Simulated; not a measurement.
# Lattice dynamics of YN (Fm-3m), part 3 of 3

Wanted: phonon frequencies of YN (Fm-3m) and what follows from them.

DFT PBEsol, scalar-relativistic, plane waves, PAW.

So far, highest frequency on the path or at a solved wavevector (cm⁻¹): step 5 (phonons on a q mesh) 564. The relaxed cell has a = 4.856 Å (conventional setting).

### Step 6. Finite displacements in a supercell

Finite displacements in a 2×2×2 supercell give force constants from forces alone. They are exact at the wavevectors that the supercell holds, where they check the linear-response result.

File input.yaml:

```yaml
crystal:
  lattice:
    - [0.0, 2.4281564098, 2.4281564098]
    - [2.4281564098, 0.0, 2.4281564098]
    - [2.4281564098, 2.4281564098, 0.0]
  atoms:
    - { symbol: "Y", position: [0.0, 0.0, 0.0] }
    - { symbol: "N", position: [0.5, 0.5, 0.5] }
kpoints:
  mp_grid: { grid: [12, 12, 12] }
hamiltonian:
  xc: pbesol
scf:
  occupations: { method: gaussian, width: 0.01 }
output:
  eigenvalues: true
phonons:
  method: fd
  supercell: [2, 2, 2]
  temperatures: { t_max: 1000, t_step: 50 }
  qpath:
    path:
      - [[0.0, 0.0, 0.0], [0.5, 0.0, 0.5], [0.625, 0.25, 0.625]]
      - [[0.375, 0.375, 0.75], [0.0, 0.0, 0.0], [0.5, 0.5, 0.5], [0.5, 0.25, 0.75], [0.5, 0.0, 0.5]]
    npoints: 10
```

The run is started by

```console
$ dft run input.yaml --threads 4 --pin off --max-ram 7168MiB --backend cpu --events-out ev --progress --plain --runs-dir out
```

Numbers of over 12 decimals in the logs are rounded to 6 here.

Log:

```text
[...]
Crystal: 16 atoms, lattice volume = 229.060 Å³
Basis set: ecut = 420 eV, 4477 PW (Γ), exchange–correlation on 96×96×96 points (8 copies of the dense FFT grid, shifted against one another)
Bands: 74, of which v1, the nominal top of the filled ones, is band 64 counted from 1 (63 counted from 0)
Symmetry: 384 space group operations
k-points: 16 of 216
[...]
SCF iter   1: F=—  HF=-33417.932848 eV  |F-HF|=—  |Δ(HF+E_count)|=         —  Δρ=5.49e-8  dr2=2.32e-12  ethr=1.00e-12  ⟨swp⟩=3.1  Hψ=3096  notcnv=0  defer=1
[...]
SCF iter   2: F=-33417.932848 eV  HF=-33417.932848 eV  |F-HF|=0.00e0  |Δ(HF+E_count)|=    0.00e0  Δρ=3.00e-8  dr2=6.06e-13  ethr=1.00e-12  ⟨swp⟩=2.2  Hψ=2297  notcnv=0
SCF 1 converged in 2 iterations: F = -33417.932848 eV  dr2 = 6.06e-13
[...]
Crystal: 2 atoms, lattice volume = 28.633 Å³
Basis set: ecut = 420 eV, 537 PW (Γ), exchange–correlation on 48×48×48 points (8 copies of the dense FFT grid, shifted against one another)
Bands: 12, of which v1, the nominal top of the filled ones, is band 8 counted from 1 (7 counted from 0)
Symmetry: 48 space group operations
k-points: 72 of 1728
[...]
SCF iter   6: F=-4177.241606 eV  HF=-4177.241606 eV  |F-HF|=9.09e-13  |Δ(HF+E_count)|=  9.09e-13  Δρ=4.15e-8  dr2=5.35e-13  ethr=1.00e-12  ⟨swp⟩=1.0  Hψ=2016  notcnv=0
SCF 2 converged in 6 iterations: F = -4177.241606 eV  dr2 = 5.35e-13
[...]
k-points: 163 of 1728 (irreducible under 8 space group operations, time reversal used)
[...]
SCF iter   3: F=-4177.241606 eV  HF=-4177.241606 eV  |F-HF|=4.55e-12  |Δ(HF+E_count)|=  1.36e-11  Δρ=1.69e-7  dr2=7.78e-12  ethr=1.00e-12  ⟨swp⟩=1.0  Hψ=4575  notcnv=0
SCF 3 converged in 3 iterations: F = -4177.241606 eV  dr2 = 7.78e-12
[...]
Bands: 9, of which v1, the nominal top of the filled ones, is band 8 counted from 1 (7 counted from 0)
k-points: 280
[...]
Eigensolver: Dense (280 Hₖ)
SCF iter   1: F=—  HF=-4177.242707 eV  |F-HF|=—  |Δ(HF+E_count)|=         —  Δρ=2.51e-4  dr2=3.51e-6  ethr=1.00e-1
[...]
SCF iter   4: F=-4177.242710 eV  HF=-4177.242710 eV  |F-HF|=3.31e-9  |Δ(HF+E_count)|=   2.60e-7  Δρ=7.11e-6  dr2=4.23e-9  ethr=5.54e-9
SCF 1 converged in 4 iterations: F = -4177.242710 eV  dr2 = 4.23e-9
[...]
Symmetry: 8 space group operations
k-points: 30 of 216 (time reversal used)
[...]
SCF iter   8: F=-33417.932809 eV  HF=-33417.932809 eV  |F-HF|=1.46e-11  |Δ(HF+E_count)|=  7.28e-12  Δρ=1.81e-8  dr2=5.43e-13  ethr=1.00e-12  ⟨swp⟩=4.8  Hψ=8050  notcnv=0
SCF 2 converged in 8 iterations: F = -33417.932809 eV  dr2 = 5.43e-13
[...]
SCF iter   7: F=-33417.932825 eV  HF=-33417.932825 eV  |F-HF|=0.00e0  |Δ(HF+E_count)|=  1.46e-11  Δρ=3.42e-8  dr2=2.57e-12  ethr=1.00e-12  ⟨swp⟩=5.0  Hψ=8761  notcnv=0
SCF 3 converged in 7 iterations: F = -33417.932825 eV  dr2 = 2.57e-12
[...]
SCF converged after 2 iterations
Free energy (F): -33417.932848 eV
[...]
Internal energy: -33417.932848 eV  (E = F + TS)
E sigma→0 (E₀):  -33417.932848 eV
Fermi energy:    12.139419 eV
[...]
--- Band table (eV; the first three rows and the last of 16) ---
  k-point 0: bands = [... 60 lower, 11.7276, 12.1017, 12.1017, 12.1017, 12.1772, 12.1772, 12.1772, 15.2296, ... 6 higher]
  k-point 1: bands = [... 60 lower, 11.5668, 11.6374, 11.8470, 11.8470, 12.7227, 12.7227, 12.7227, 15.2886, ... 6 higher]
  k-point 2: bands = [... 60 lower, 11.1592, 11.1592, 11.2820, 11.2820, 13.6047, 13.6047, 13.6047, 15.4312, ... 6 higher]
  k-point 15: bands = [... 60 lower, 11.0398, 11.0398, 11.2768, 11.2768, 13.9943, 13.9943, 15.2999, 15.2999, ... 6 higher]
--- Phonons: 2 displaced members + reference (amplitude 0.0025 Å, Σ member SCF iterations 15) ---
  symmetry images taken by strict's conditions (phonons.symmetry_images: auto; settled by no image being taken that strict refuses)
  ASR residual: 1.228e-4 → 0.000e0 eV/Å²; symmetrization residual: 6.447e-5 eV/Å²
  largest component of a force at the reference: 3.2e-28 eV/Å
  ASR residual per site (eV/Å²): 1.23e-4 2.69e-5
  Γ frequencies (cm⁻¹): 0.00 0.00 0.00 168.20 168.20 168.20
[...]
ε∞ (high-frequency dielectric tensor):
       15.096325     0.000000     0.000000
        0.000000    15.096325    -0.000000
        0.000000    -0.000000    15.096325
[...]
Born effective charges Z* (e; rows j = field, columns β = displacement):
    site 0:
         4.75965   -0.00000   -0.00000
         0.00000    4.75965    0.00000
         0.00000   -0.00000    4.75965
    site 1:
        -4.75965    0.00000    0.00000
        -0.00000   -4.75965    0.00000
        -0.00000    0.00000   -4.75965
  Z* charge neutrality: 1.938e-3 e pre-enforcement
[...]
optical modes at Γ without the LO–TO term, one row a degenerate level:
      ω (cm⁻¹)  modes    IR ((D/Å)²/amu)
        168.20      3           129.5766
  optical modes at Γ + LO–TO along q̂ = [1.0000, 0.0000, 0.0000]:
      ω (cm⁻¹)  modes    IR ((D/Å)²/amu)
        168.20      2            86.3844
        491.34      1            43.1922
  optical modes at Γ + LO–TO along q̂ = [0.0000, 1.0000, 0.0000]:
      ω (cm⁻¹)  modes    IR ((D/Å)²/amu)
        168.20      2            86.3844
        491.34      1            43.1922
  optical modes at Γ + LO–TO along q̂ = [0.0000, 0.0000, 1.0000]:
      ω (cm⁻¹)  modes    IR ((D/Å)²/amu)
        168.20      2            86.3844
        491.34      1            43.1922
[...]
```

The job ended after 35 s (4 threads of Arm Neoverse V1, shared host; peak memory 1.1 GiB; 2.2 min of CPU time).

Numbers from this step:

```
atoms in the supercell                                  : 16
sum-rule residual before enforcement                    : 1.23e-4 eV/Å²
highest frequency on the path or at a solved wavevector : 557.1 cm⁻¹
```

Interpolated from a 2×2×2 supercell, rough between the solved points, with the LO-TO term (at Γ the limit along the path; where Γ stands inside the path, tables give the limit on arrival). Phonon branches along the path, in cm⁻¹:

| point | branch 1 | branch 2 | branch 3 | branch 4 | branch 5 | branch 6 |
| --- | --- | --- | --- | --- | --- | --- |
| Γ | 0 | 0 | 0 | 168 | 168 | 491 |
| halfway | 140 | 140 | 189 | 275 | 275 | 499 |
| X | 149 | 149 | 234 | 254 | 254 | 442 |
| halfway | 152 | 171 | 232 | 268 | 292 | 440 |
| U | 151 | 211 | 226 | 300 | 373 | 433 |
| jump to K | 151 | 211 | 226 | 300 | 373 | 433 |
| halfway | 106 | 161 | 227 | 308 | 333 | 514 |
| Γ | 0 | 0 | 0 | 168 | 168 | 491 |
| halfway | 108 | 108 | 220 | 292 | 292 | 524 |
| L | 141 | 141 | 307 | 381 | 381 | 557 |
| halfway | 149 | 180 | 267 | 345 | 393 | 487 |
| W | 180 | 210 | 210 | 320 | 397 | 397 |
| halfway | 168 | 174 | 229 | 288 | 312 | 436 |
| X | 149 | 149 | 234 | 254 | 254 | 442 |

The phonon branches as a text plot (rows in cm⁻¹):

```
    545 |                                    *******
    522 |                       **         **       *
    499 |********            ***  *********          *
    476 |        *                                    *
    453 |         *****     *                          *       **
    429 |              *****                            *   ***
    406 |                   *                          *****
    383 |                 *  **                 *******    *
    360 |                *     *               *    **      *
    337 |                   *****             *       ***    *
    313 |               *  *    *            *  ***      ****
    290 |       *      ****      *          *  *   ***       **
    267 |    *** **** **                   *  *       *       ***
    244 |   *       ***     ****  **         *         **      **
    221 |        ***   ******   *   *     * *            ******
    197 |  *   **       **   **  *  *    *             *** **
    174 |**  **        *       *     ****  *         **  ******
    151 |      *************    * **      *     *********      **
    128 |   ***             **** *           ***
    104 |   *                   * ***    * **
     81 |  *                     ****     *
     58 | *                         **  **
     35 | *                          *  *
     12 |*                            **
         Γ           X  U|K            Γ         L        W     X
```

Tetrahedra on a 22×22×22 mesh, mean over bins of 5 cm-1. Interpolated from a 2×2×2 supercell, rough between the solved points. Table of phonon density of states by wavenumber; read off at these points:

| wavenumber (cm⁻¹) | phonon density of states (1/cm⁻¹/cell) |
| --- | --- |
| 2 | 0 |
| 18 | 3.0e-5 |
| 32 | 1.5e-4 |
| 48 | 4.1e-4 |
| 62 | 8.9e-4 |
| 78 | 0.00181 |
| 92 | 0.00348 |
| 108 | 0.00634 |
| 122 | 0.0115 |
| 138 | 0.0236 |
| 152 | 0.0482 |
| 168 | 0.0198 |
| 182 | 0.0148 |
| 198 | 0.0136 |
| 212 | 0.0078 |
| 228 | 0.0185 |
| 232 | 0.031 |
| 242 | 0.0174 |
| 258 | 0.0133 |
| 272 | 0.0133 |
| 288 | 0.0155 |
| 302 | 0.0151 |
| 318 | 0.0193 |
| 322 | 0.0214 |
| 332 | 0.0208 |
| 348 | 0.0136 |
| 362 | 0.0117 |
| 378 | 0.0118 |
| 392 | 0.0138 |
| 408 | 0.00342 |
| 422 | 0.00244 |
| 438 | 0.00803 |
| 452 | 0.00696 |
| 468 | 0.00662 |
| 482 | 0.00712 |
| 498 | 0.0105 |
| 508 | 0.0161 |
| 512 | 0.0155 |
| 528 | 0.00594 |
| 542 | 0.00297 |
| 558 | 1.1e-4 |

At Γ the two methods differ by at most 0.0 cm⁻¹.

### Step 7. Outcome

* space group after relaxation (within 0.01 Å): Fm-3m
* volume per atom: 14.3 Å³
* gap on the k-mesh: 0.0755 eV
* highest optical mode at the zone centre (no LO-TO term): 168 cm⁻¹
* lowest optical zone-centre mode: 168 cm⁻¹
* lowest mode on the q mesh (acoustic modes at Γ apart): 107 cm⁻¹
* highest frequency on the path or at a solved wavevector: 564 cm⁻¹
* zero-point energy per atom: 54.3 meV
* heat capacity at 300 K: 20.9 J/(mol atoms K)
* vibrational entropy at 300 K: 21.5 J/(mol atoms K)
* Debye temperature (second moment): 594 K
* imaginary modes on the 4×4×4 q mesh: none

The structure is a minimum as far as tested: no mode is imaginary at the 8 irreducible wavevectors of the 4×4×4 mesh, and the softest away from the acoustic zeros lies at 107 cm⁻¹. Without the field, the optical modes at Γ form one degenerate level at 168 cm⁻¹. The highest mode in this list at Γ, 168.2 cm⁻¹, is mostly motion of N (86 % of the kinetic energy). Finite displacements and linear response differ by 0.0 cm⁻¹ in the highest zone-centre mode. These are harmonic frequencies at zero temperature: anharmonic shifts, linewidths and thermal expansion are left out.

[Logs are printed without paths, hosts, clocks, repeated set-up lines and the standing remarks that a program may print on its own settings, such as how far it seeks lower states.]

[Hosts, paths, dates, database ids (printed as entryN), source tags and the programs' standing remarks are cut or masked in the printed files.]
